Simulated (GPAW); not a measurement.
# Se K ELNES/XANES of TiSe2 (P-3m1) from DFT

Aim: the near-edge shape at the Se K edge of TiSe2 (P-3m1), and what the core hole does to it.

Calculated with GPAW 26.7.0; X-ray absorption from dipole matrix elements to empty bands, plane-wave PAW LDA.

## 1. Set-up

The structure is trigonal, space group P-3m1 (No. 164). Conventional cell: a = 3.536 Å, b = 3.536 Å, c = 6.004 Å, α = 90.00°, β = 90.00°, γ = 120.00°. Nearest to Se lie 3 Ti at 2.55 Å. Ti has 6 Se at 2.55 Å nearest. Farther neighbours and most contacts between anions are not listed.

Structure file:

```
Se Ti
1.0
     3.53600    0.00000    0.00000
    -1.76800    3.06227    0.00000
     0.00000    0.00000    6.00400
Se Ti
2 1
Direct
  0.66667 0.33333 0.74480
  0.33333 0.66667 0.25520
  0.00000 0.00000 0.00000
```

## 2. The field without a hole

A plain self-consistent run shows whether there is a gap, which decides the set-up of the core-hole run.

scf.py

```python
import numpy as np
from ase import Atoms
from ase.parallel import parprint, paropen
from gpaw import GPAW, PW, FermiDirac, Mixer, MixerDif, setup_paths
from gpaw.test import gen
setup_paths.insert(0, '.')
gen('Se', name='nch1s', xcname='LDA', corehole=(1, 0, 0), write_xml=True)
from gpaw.mpi import world
world.barrier()

atoms = Atoms('Se2Ti',
    cell=[[3.536, 0, 0],
     [-1.768, 3.06226583, 0],
     [0, 0, 6.004]],
    scaled_positions=[[0.66666667, 0.33333333, 0.7448],
     [0.33333333, 0.66666667, 0.2552],
     [0, 0, 0]],
    pbc=True)
atoms.calc = calc = GPAW(legacy_gpaw=True, mode=PW(430, force_complex_dtype=True), xc='LDA', setups={0: 'nch1s'},
    kpts={'size': (8, 8, 4), 'gamma': True}, occupations=FermiDirac(0.05),
    charge=0, mixer=Mixer(0.1, 5, 50), maxiter=150,
    convergence={'density': 0.0001, 'eigenstates': 1e-6}, txt='scf.txt')
energy = atoms.get_potential_energy() + calc.get_reference_energy()
ef = calc.get_fermi_level()
out = dict(energy=energy, fermi=ef, forces=atoms.get_forces().tolist())
parprint(f'all-electron energy {energy:.4f} eV, Fermi level {ef:.4f} eV')
ev = np.array([[calc.get_eigenvalues(k, s) for k in range(len(calc.get_ibz_k_points()))] for s in range(calc.get_number_of_spins())])
out['homo'], out['lumo'], out['counts'] = ev[ev < ef].max(), ev[ev > ef].min(), sorted(set((ev < ef).sum((0, 2)).tolist()))
out['filled'] = (ev[:, 0] < ef).sum(1).tolist()
import json
with paropen('out.json', 'w') as f:
    json.dump(out, f)
```

Launch:

```
OMP_NUM_THREADS=1 mpirun -n 4 gpaw python scf.py
```

Numbers of over 12 decimals in the logs are rounded to 6 here.

Log:

```text
Input parameters:
  convergence: {density: 0.0001,
                eigenstates: 1e-06}
  kpts: {gamma: True,
         size: (8, 8, 4)}
  maxiter: 150
  mixer: {backend: pulay,
          beta: 0.1,
          method: separate,
          nmaxold: 5,
          weight: 50}
  mode: {ecut: 430.0,
         force_complex_dtype: True,
         name: pw}
  occupations: {fixmagmom: False,
                name: fermi-dirac,
                width: 0.05}
  setups: {0: nch1s}

Initialize ...

[... PAW data sets ...]

Reference energy: -155208.296334  # eV

Spin-paired calculation

[... convergence settings ...]
Symmetries present (total): 4
  [... symmetry matrices ...]

256 k-points: 8 x 8 x 4 Monkhorst-Pack grid + [1/16,1/16,1/8]
50 k-points in the irreducible part of the Brillouin zone
       k-points in crystal coordinates                weights
   0:     0.00000000    0.00000000    0.00000000          1/256
   1:     0.00000000    0.00000000    0.25000000          2/256
   2:     0.00000000    0.00000000    0.50000000          1/256
   3:     0.12500000    0.00000000   -0.25000000          6/256
   4:     0.12500000    0.00000000    0.00000000          6/256
   5:     0.12500000    0.00000000    0.25000000          6/256
   6:     0.12500000    0.00000000    0.50000000          6/256
   7:     0.12500000    0.12500000    0.00000000          6/256
   8:     0.12500000    0.12500000    0.25000000          8/256
   9:     0.12500000    0.12500000    0.50000000          6/256
          ...
  49:     0.50000000    0.50000000    0.50000000          3/256

Wave functions: Plane wave expansion
  Cutoff energy: 430.000 eV
  Number of coefficients (min, max): 1287, 1335
  Pulay-stress correction: 0.000000 eV/Ang^3 (de/decut=0.000000)
  Using FFTW library
  Wavefunction extrapolation:
    Improved wavefunction reuse through dual PAW basis

Occupation numbers: Fermi-Dirac:
  width: 0.0500  # eV

Eigensolver
   Davidson(niter=2)

Densities:
  Coarse grid: 18*18*30 grid
  Fine grid: 36*36*60 grid
  Total Charge: 0.000000

Density mixing:
  Method: separate
  Backend: pulay
  Linear mixing parameter: 0.1
  old densities: 5
  Width of damping distribution: 1.1
  Damping of long wavelength oscillations: 50

[... Hamiltonian set-up ...]
Number of atoms: 3
Number of atomic orbitals: 21
Number of bands in calculation: 19
Number of valence electrons: 24
Bands to converge: occupied

... initialized

Initializing position-dependent things.

Density initialized from atomic densities
Creating initial wave functions:
  19 bands from LCAO basis set

            Se

         Se

       Ti

Atomic positions and initial magnetic moments

Positions:
   0 Se     1.768000    1.020755    4.471779    ( 0.0000,  0.0000,  0.0000)
   1 Se    -0.000000    2.041511    1.532221    ( 0.0000,  0.0000,  0.0000)
   2 Ti     0.000000    0.000000    0.000000    ( 0.0000,  0.0000,  0.0000)

Unit cell:
           periodic     x           y           z      points  spacing
  1. axis:    yes    3.536000    0.000000    0.000000    18     0.1701
  2. axis:    yes   -1.768000    3.062266    0.000000    18     0.1701
  3. axis:    yes    0.000000    0.000000    6.004000    30     0.2001

  Lengths:   3.536000   3.536000   6.004000
  Angles:   90.000000  90.000000 120.000000

Effective grid spacing dv^(1/3) = 0.1884

iter:   1   -19.536381
iter:   2   -19.340544   -2.03  -1.23
iter:   3   -19.223908   -2.47  -1.31
iter:   4   -19.151582   -2.13  -1.41
iter:   5   -19.183486   -2.38  -1.69
iter:   6   -19.152581   -2.65  -1.98
iter:   7   -19.152558   -3.74  -2.80
iter:   8   -19.152467c  -4.29  -2.85
iter:   9   -19.152344c  -5.00  -3.13
iter:  10   -19.152305c  -5.37  -3.48
iter:  11   -19.152321c  -5.36  -3.76
iter:  12   -19.152284c  -5.55  -3.44
iter:  13   -19.152300c  -6.88c -4.07c

Converged after 13 iterations.

Dipole moment: (0.000000, -0.000000, -0.000000) |e|*Ang

Energy contributions relative to reference atoms: (reference = -155208.296334)

Kinetic:        +20.992578
Potential:      -22.398953
External:        +0.000000
XC:             -17.673869
Entropy (-ST):   -0.007778
Local:           -0.068166
SIC:             +0.000000
--------------------------
Free energy:    -19.156189
Extrapolated:   -19.152300

Showing only first 2 kpts
 Kpt  Band  Eigenvalues  Occupancy
  0    10      6.45876    0.00039
  0    11      6.48781    0.00022
  0    12      6.50379    0.00016
  0    13      6.54011    0.00008

  1    10      6.38756    0.00164
  1    11      6.41898    0.00087
  1    12      6.45874    0.00039
  1    13      6.48307    0.00024

Fermi level: 6.03225

No gap
No difference between direct/indirect transitions

Forces in eV/Ang:
  0 Se    0.00000    0.02131    0.23537
  1 Se    0.00000   -0.02131   -0.23537
  2 Ti   -0.00000    0.00000   -0.00000
Scalar-relativistic atomic LDA calculation for Se (Selenium, Z=34)
Core hole in 1s state (1s occupation: 2.0)
600 radial gridpoints.
|------------------------------------------------|
|------------------------------------------------|
[... the atom generator's iteration count ...]

Energy contributions:
-------------------------
Kinetic:    +2473.673807
XC:           -84.568572
Potential:  -4815.191637
-------------------------
Total:      -2426.086403

state      eigenvalue         ekin         rmax
-----------------------------------------------
1s^2.0 :  -458.454063   585.610500        0.029
2s^2.0 :   -58.944272   113.958427        0.165
2p^6.0 :   -51.926385   111.024402        0.132
3s^2.0 :    -7.811225    26.858720        0.503
3p^6.0 :    -5.612216    24.321149        0.500
3d^10.0:    -1.962010    19.216000        0.451
4s^2.0 :    -0.642093     3.714776        1.502
4p^4.0 :    -0.244602     2.288913        1.798
-----------------------------------------------
(units: Bohr and Hartree)

Generating PAW setup
Kinetic energy of the core from tauc = 2487.595922257786
Cutoffs:
rc(s)=1.600
rc(p)=1.900
rc(d)=1.600
rc(vbar)=1.440
rc(comp)=1.600
rc(nct)=1.900

Kinetic energy of the core states: 2457.088603
Charge: 0.0
Core electrons: 28.0
Valence electrons: 6.0
Pseudo-core charge: 1.089569
Shape function alpha=3.906
Pseudo-electron charge 7.390631
state    eigenvalue         norm
--------------------------------
4s(2) :    -0.642093     1.095786
*s    :     0.357907
4p(4) :    -0.244602     1.027373
*p    :     0.755398
*d    :     0.000000
--------------------------------

Diagonalizing with gridspacing h=0.050

state   all-electron     PAW
-------------------------------
4s:      -0.642093    -0.642657
4p:      -0.244602    -0.244988
*d:                    0.040490
*f:                    0.073581
-------------------------------
all-electron energy -155227.4486 eV, Fermi level 6.0322 eV
```

Run time: 6.9 s. Hardware: 4 MPI ranks of AMD EPYC 9R14 (Zen 4), shared host; peak memory 0.18 GiB.

The mesh shows no gap, so the system is treated as a metal and the core electron is put at the Fermi level (neutral cell).

## 3. Spectrum without a core hole, Se atom 1

This cheap baseline ignores the attraction of the hole: it shows the absorber's empty states as they are in the ground state. The data set with a hole of occupation 0 only carries the core orbital.

The absorber has 3 Ti at 2.55 Å (pyramidal, site symmetry 3m).

xas.py

```python
import numpy as np
from ase import Atoms
from ase.parallel import parprint, paropen
from gpaw import GPAW, PW, FermiDirac, Mixer, MixerDif, setup_paths
from gpaw.test import gen
setup_paths.insert(0, '.')
gen('Se', name='nch1s', xcname='LDA', corehole=(1, 0, 0), write_xml=True)
from gpaw.mpi import world
world.barrier()

atoms = Atoms('Se2Ti',
    cell=[[3.536, 0, 0],
     [-1.768, 3.06226583, 0],
     [0, 0, 6.004]],
    scaled_positions=[[0.66666667, 0.33333333, 0.7448],
     [0.33333333, 0.66666667, 0.2552],
     [0, 0, 0]],
    pbc=True)
atoms.calc = calc = GPAW(legacy_gpaw=True, mode=PW(430, force_complex_dtype=True), xc='LDA', setups={0: 'nch1s'},
    kpts={'size': (11, 11, 6), 'gamma': True}, occupations=FermiDirac(0.1),
    charge=0, mixer=Mixer(0.1, 5, 50), maxiter=150,
    convergence={'density': 0.0001, 'eigenstates': 1e-6}, txt='scf.txt')
energy = atoms.get_potential_energy() + calc.get_reference_energy()
ef = calc.get_fermi_level()
out = dict(energy=energy, fermi=ef, forces=atoms.get_forces().tolist())
parprint(f'all-electron energy {energy:.4f} eV, Fermi level {ef:.4f} eV')
ev = np.array([[calc.get_eigenvalues(k, s) for k in range(len(calc.get_ibz_k_points()))] for s in range(calc.get_number_of_spins())])
out['homo'], out['lumo'], out['counts'] = ev[ev < ef].max(), ev[ev > ef].min(), sorted(set((ev < ef).sum((0, 2)).tolist()))
out['filled'] = (ev[:, 0] < ef).sum(1).tolist()

from ase.units import Ha
from gpaw.xas import dipole_matrix_elements
nb = int(calc.get_number_of_electrons() / 2) + 47
top, nb = nb, nb + 8 + nb // 12
nscf = calc.fixed_density(kpts={'size': (8, 8, 5), 'gamma': True}, nbands=nb,
    convergence={'bands': top, 'eigenstates': 5e-3}, maxiter=60, txt='nscf.txt')
cell = atoms.cell.array
ops = [cell.T @ U.T @ np.linalg.inv(cell.T) for U in nscf.wfs.kd.symmetry.op_scc]
E = np.arange(-25, 34, 0.1)
fwhm = np.interp(E, [4, 25], [2.33, 3.5])
Y, X, zero, highest = 0, 0, 1e9, 1e9
for spin in range(nscf.get_number_of_spins()):
    wfs = nscf.wfs
    mine = wfs.bd.get_slice()  # this rank's bands
    A = dipole_matrix_elements(wfs.setups[0])
    eps = np.zeros((wfs.kd.nibzkpts, nb))
    d = np.zeros((3, A.shape[1], wfs.kd.nibzkpts, nb), complex)
    for kpt in wfs.kpt_u:
        if kpt.s == spin and 0 in kpt.P_ani:
            eps[kpt.k, mine] = kpt.eps_n * Ha
            d[:, :, kpt.k, mine] = (kpt.weight * wfs.nspins / 2) ** 0.5 * np.inner(A, kpt.P_ani[0])
    world.sum(eps)
    world.sum(d)
    T = np.einsum('amkn,bmkn->abkn', d, d.conj()).real
    T = sum(np.einsum('ai,ijkn,bj->abkn', R, T, R) for R in ops) / len(ops)
    empty = eps > ef
    zero, highest = min(zero, eps[empty].min()), min(highest, eps[:, top - 1].min())
    lines = [(eps, T, empty)] if spin == 0 else lines + [(eps, T, empty)]
for eps, T, empty in lines:
    f = np.einsum('aakn->akn', T).reshape(3, -1)
    x = eps.ravel() - zero
    w = np.interp(x, E, fwhm) / 2.35482
    g = np.exp(-0.5 * ((E[:, None] - x) / w) ** 2) / (w * (2 * np.pi) ** 0.5)
    Y = Y + (f * empty.ravel()) @ g.T
    X = X + (f * ~empty.ravel()) @ g.T
out.update(E=E.round(2).tolist(), xas=Y.tolist(), xes=X.tolist(), zero=zero, valid=highest - zero, nk=len(eps), nb=nb)
for i in range(0, len(E), 10):
    parprint(f'{E[i]:7.2f}', *(f'{v:10.3e}' for v in Y[:, i]))
import json
with paropen('out.json', 'w') as f:
    json.dump(out, f)
```

Launch:

```
OMP_NUM_THREADS=1 mpirun -n 4 gpaw python xas.py
```

Log:

```text
Input parameters:
  convergence: {density: 0.0001,
                eigenstates: 1e-06}
  kpts: {gamma: True,
         size: (11, 11, 6)}
  maxiter: 150
  mixer: {backend: pulay,
          beta: 0.1,
          method: separate,
          nmaxold: 5,
          weight: 50}
  mode: {ecut: 430.0,
         force_complex_dtype: True,
         name: pw}
  occupations: {fixmagmom: False,
                name: fermi-dirac,
[...]
*p    :     0.755398
*d    :     0.000000
--------------------------------

Diagonalizing with gridspacing h=0.050

state   all-electron     PAW
-------------------------------
4s:      -0.642093    -0.642657
4p:      -0.244602    -0.244988
*d:                    0.040490
*f:                    0.073581
-------------------------------
all-electron energy -155227.4536 eV, Fermi level 5.9821 eV
[...]
32.00  1.022e-07  9.541e-08  1.093e-07
  33.00  1.037e-07  1.009e-07  1.127e-07
[key lines of the parts left out:]
Converged after 14 iterations.
Dipole moment: (0.000000, -0.000000, -0.000000) |e|*Ang
Free energy:    -19.172137
Fermi level: 5.98215
```

The job ended after 20 s (4 MPI ranks; peak memory 0.26 GiB).

The Se K spectrum, Se atom 1, no core hole (energy from the lowest empty level; intensity scaled to a mean of 1 over the first 20 eV; polarised curves are means over the symmetry-equivalent atoms):

| E (eV) | isotropic | ε ⊥ c | ε ∥ c |
| --- | --- | --- | --- |
| -2.0 | 0.02 | 0.02 | 0.03 |
| -1.5 | 0.07 | 0.06 | 0.10 |
| -1.0 | 0.18 | 0.15 | 0.23 |
| -0.5 | 0.36 | 0.33 | 0.42 |
| 0.0 | 0.61 | 0.59 | 0.65 |
| 0.5 | 0.88 | 0.89 | 0.84 |
| 1.0 | 1.09 | 1.16 | 0.96 |
| 1.5 | 1.24 | 1.35 | 1.03 |
| 2.0 | 1.35 | 1.48 | 1.10 |
| 2.5 | 1.44 | 1.56 | 1.20 |
| 3.0 | 1.45 | 1.54 | 1.28 |
| 3.5 | 1.29 | 1.33 | 1.21 |
| 4.0 | 0.99 | 0.98 | 1.00 |
| 4.5 | 0.65 | 0.61 | 0.71 |
| 5.0 | 0.41 | 0.36 | 0.50 |
| 5.5 | 0.34 | 0.28 | 0.44 |
| 6.0 | 0.39 | 0.33 | 0.52 |
| 6.5 | 0.53 | 0.46 | 0.67 |
| 7.0 | 0.69 | 0.62 | 0.84 |
| 7.5 | 0.85 | 0.78 | 0.98 |
| 8.0 | 0.98 | 0.93 | 1.10 |
| 8.5 | 1.10 | 1.06 | 1.19 |
| 9.0 | 1.20 | 1.18 | 1.25 |
| 9.5 | 1.28 | 1.28 | 1.28 |
| 10.0 | 1.34 | 1.35 | 1.30 |
| 10.5 | 1.37 | 1.39 | 1.32 |
| 11.0 | 1.38 | 1.41 | 1.33 |
| 11.5 | 1.37 | 1.39 | 1.31 |
| 12.0 | 1.32 | 1.35 | 1.26 |
| 12.5 | 1.26 | 1.30 | 1.17 |
| 13.0 | 1.18 | 1.24 | 1.08 |
| 13.5 | 1.12 | 1.19 | 0.99 |
| 14.0 | 1.07 | 1.13 | 0.94 |
| 14.5 | 1.02 | 1.07 | 0.92 |
| 15.0 | 0.98 | 1.00 | 0.92 |
| 15.5 | 0.93 | 0.93 | 0.93 |
| 16.0 | 0.89 | 0.87 | 0.93 |
| 16.5 | 0.86 | 0.83 | 0.93 |
| 17.0 | 0.84 | 0.80 | 0.91 |
| 17.5 | 0.83 | 0.80 | 0.89 |
| 18.0 | 0.82 | 0.81 | 0.85 |
| 18.5 | 0.82 | 0.81 | 0.82 |
| 19.0 | 0.81 | 0.81 | 0.80 |
| 19.5 | 0.80 | 0.80 | 0.79 |
| 20.0 | 0.80 | 0.80 | 0.79 |
| 20.5 | 0.81 | 0.81 | 0.80 |
| 21.0 | 0.83 | 0.84 | 0.82 |
| 21.5 | 0.86 | 0.87 | 0.84 |
| 22.0 | 0.88 | 0.89 | 0.85 |
| 22.5 | 0.88 | 0.90 | 0.85 |
| 23.0 | 0.88 | 0.89 | 0.85 |
| 23.5 | 0.85 | 0.86 | 0.84 |
| 24.0 | 0.83 | 0.83 | 0.83 |
| 24.5 | 0.82 | 0.82 | 0.82 |
| 25.0 | 0.82 | 0.82 | 0.83 |
| 25.5 | 0.84 | 0.84 | 0.85 |
| 26.0 | 0.87 | 0.87 | 0.87 |
| 26.5 | 0.90 | 0.91 | 0.88 |
| 27.0 | 0.91 | 0.93 | 0.89 |
| 27.5 | 0.92 | 0.93 | 0.89 |
| 28.0 | 0.91 | 0.91 | 0.90 |
| 28.5 | 0.90 | 0.89 | 0.92 |
| 29.0 | 0.89 | 0.86 | 0.94 |
| 29.5 | 0.89 | 0.85 | 0.96 |
| 30.0 | 0.90 | 0.86 | 0.99 |
| 30.5 | 0.93 | 0.88 | 1.02 |
| 31.0 | 0.96 | 0.91 | 1.04 |
| 31.5 | 0.99 | 0.95 | 1.07 |
| 32.0 | 1.02 | 0.99 | 1.09 |

Main maxima below 30 eV (height): 2.8 eV (1.46), 11.0 eV (1.38), 22.4 eV (0.89) and 27.4 eV (0.92). A K edge sees empty p states; the first features are Se p mixed into the empty d states of the Ti neighbours, and the broad ones above probably into the cations' higher empty bands.

The same matrix elements for filled bands give the Se K emission of Se atom 1 (ground-state approximation; energy from the lowest empty level, largest value 1):

| E (eV) | emission |
| --- | --- |
| -24.00 | 0.00 |
| -23.25 | 0.00 |
| -22.50 | 0.00 |
| -21.75 | 0.00 |
| -21.00 | 0.00 |
| -20.25 | 0.00 |
| -19.50 | 0.00 |
| -18.75 | 0.00 |
| -18.00 | 0.00 |
| -17.25 | 0.00 |
| -16.50 | 0.00 |
| -15.75 | 0.00 |
| -15.00 | 0.00 |
| -14.25 | 0.00 |
| -13.50 | 0.00 |
| -12.75 | 0.00 |
| -12.00 | 0.00 |
| -11.25 | 0.00 |
| -10.50 | 0.00 |
| -9.75 | 0.00 |
| -9.00 | 0.00 |
| -8.25 | 0.00 |
| -7.50 | 0.00 |
| -6.75 | 0.03 |
| -6.00 | 0.12 |
| -5.25 | 0.29 |
| -4.50 | 0.52 |
| -3.75 | 0.73 |
| -3.00 | 0.92 |
| -2.25 | 1.00 |
| -1.50 | 0.86 |
| -0.75 | 0.57 |
| 0.00 | 0.27 |
| 0.75 | 0.09 |
| 1.50 | 0.02 |
| 2.25 | 0.00 |
| 3.00 | 0.00 |

Emission maxima: -2.4 eV (1.00).

## 4. Reference energy of the supercell

The photon energy needs a difference of total energies, so the cell and mesh of the coming hole run are first run without a hole.

scf.py, as its differences from that of step 2:

```diff
@@ -10,12 +10,18 @@
 
-atoms = Atoms('Se2Ti',
-    cell=[[3.536, 0, 0],
-     [-1.768, 3.06226583, 0],
-     [0, 0, 6.004]],
-    scaled_positions=[[0.66666667, 0.33333333, 0.7448],
-     [0.33333333, 0.66666667, 0.2552],
-     [0, 0, 0]],
+atoms = Atoms('Se6Ti3',
+    cell=[[0, 0, -6.004],
+     [5.304, -3.06226583, 0],
+     [-5.304, -3.06226583, 0]],
+    scaled_positions=[[0.2552, 0, 0.66666667],
+     [0.2552, 0.66666667, 0],
+     [0.2552, 0.33333333, 0.33333333],
+     [0.7448, 0.66666667, 0.66666667],
+     [0.7448, 0.33333333, 0],
+     [0.7448, 0, 0.33333333],
+     [0, 0, 0],
+     [0, 0.66666667, 0.33333333],
+     [0, 0.33333333, 0.66666667]],
     pbc=True)
 atoms.calc = calc = GPAW(legacy_gpaw=True, mode=PW(430, force_complex_dtype=True), xc='LDA', setups={0: 'nch1s'},
-    kpts={'size': (8, 8, 4), 'gamma': True}, occupations=FermiDirac(0.05),
+    kpts={'size': (4, 5, 5), 'gamma': True}, occupations=FermiDirac(0.1),
     charge=0, mixer=Mixer(0.1, 5, 50), maxiter=150,
```

Launch:

```
OMP_NUM_THREADS=1 mpirun -n 4 gpaw python scf.py
```

Log:

```text
Input parameters:
  convergence: {density: 0.0001,
                eigenstates: 1e-06}
  kpts: {gamma: True,
         size: (4, 5, 5)}
  maxiter: 150
  mixer: {backend: pulay,
          beta: 0.1,
          method: separate,
          nmaxold: 5,
          weight: 50}
  mode: {ecut: 430.0,
         force_complex_dtype: True,
         name: pw}
  occupations: {fixmagmom: False,
                name: fermi-dirac,
[...]
4s(2) :    -0.642093     1.095786
*s    :     0.357907
4p(4) :    -0.244602     1.027373
*p    :     0.755398
*d    :     0.000000
--------------------------------

Diagonalizing with gridspacing h=0.050

state   all-electron     PAW
-------------------------------
4s:      -0.642093    -0.642657
4p:      -0.244602    -0.244988
*d:                    0.040490
*f:                    0.073581
-------------------------------
all-electron energy -465682.3212 eV, Fermi level 6.0016 eV
[key lines of the parts left out:]
Converged after 20 iterations.
Dipole moment: (-0.000000, -0.000000, 0.000000) |e|*Ang
Free energy:    -57.473481
Fermi level: 6.00160
```

Run time: 41 s. Hardware: 4 MPI ranks; peak memory 0.28 GiB.

Reference energy: -465682.321 eV with the cores included.

(Part 1 of 3 ends here.)

[Banner, clock and machine lines of the logs are left out without a mark of their own.]

[Logs are printed without paths, hosts, clocks, repeated set-up lines and the standing remarks that a program may print on its own settings, such as how far it seeks lower states.]

[Hosts, paths, dates, database ids (printed as entryN), source tags and the programs' standing remarks are cut or masked in the printed files.]

[Lists of maxima count a maximum above −3 eV only where it reaches 4 % of the highest in the window and stands out from its surroundings by 2 % of it (1.5 % where it reaches 55 %); shoulders and weaker maxima are passed over, and of the rest the first, up to two pre-edge ones and the few strongest are named.]
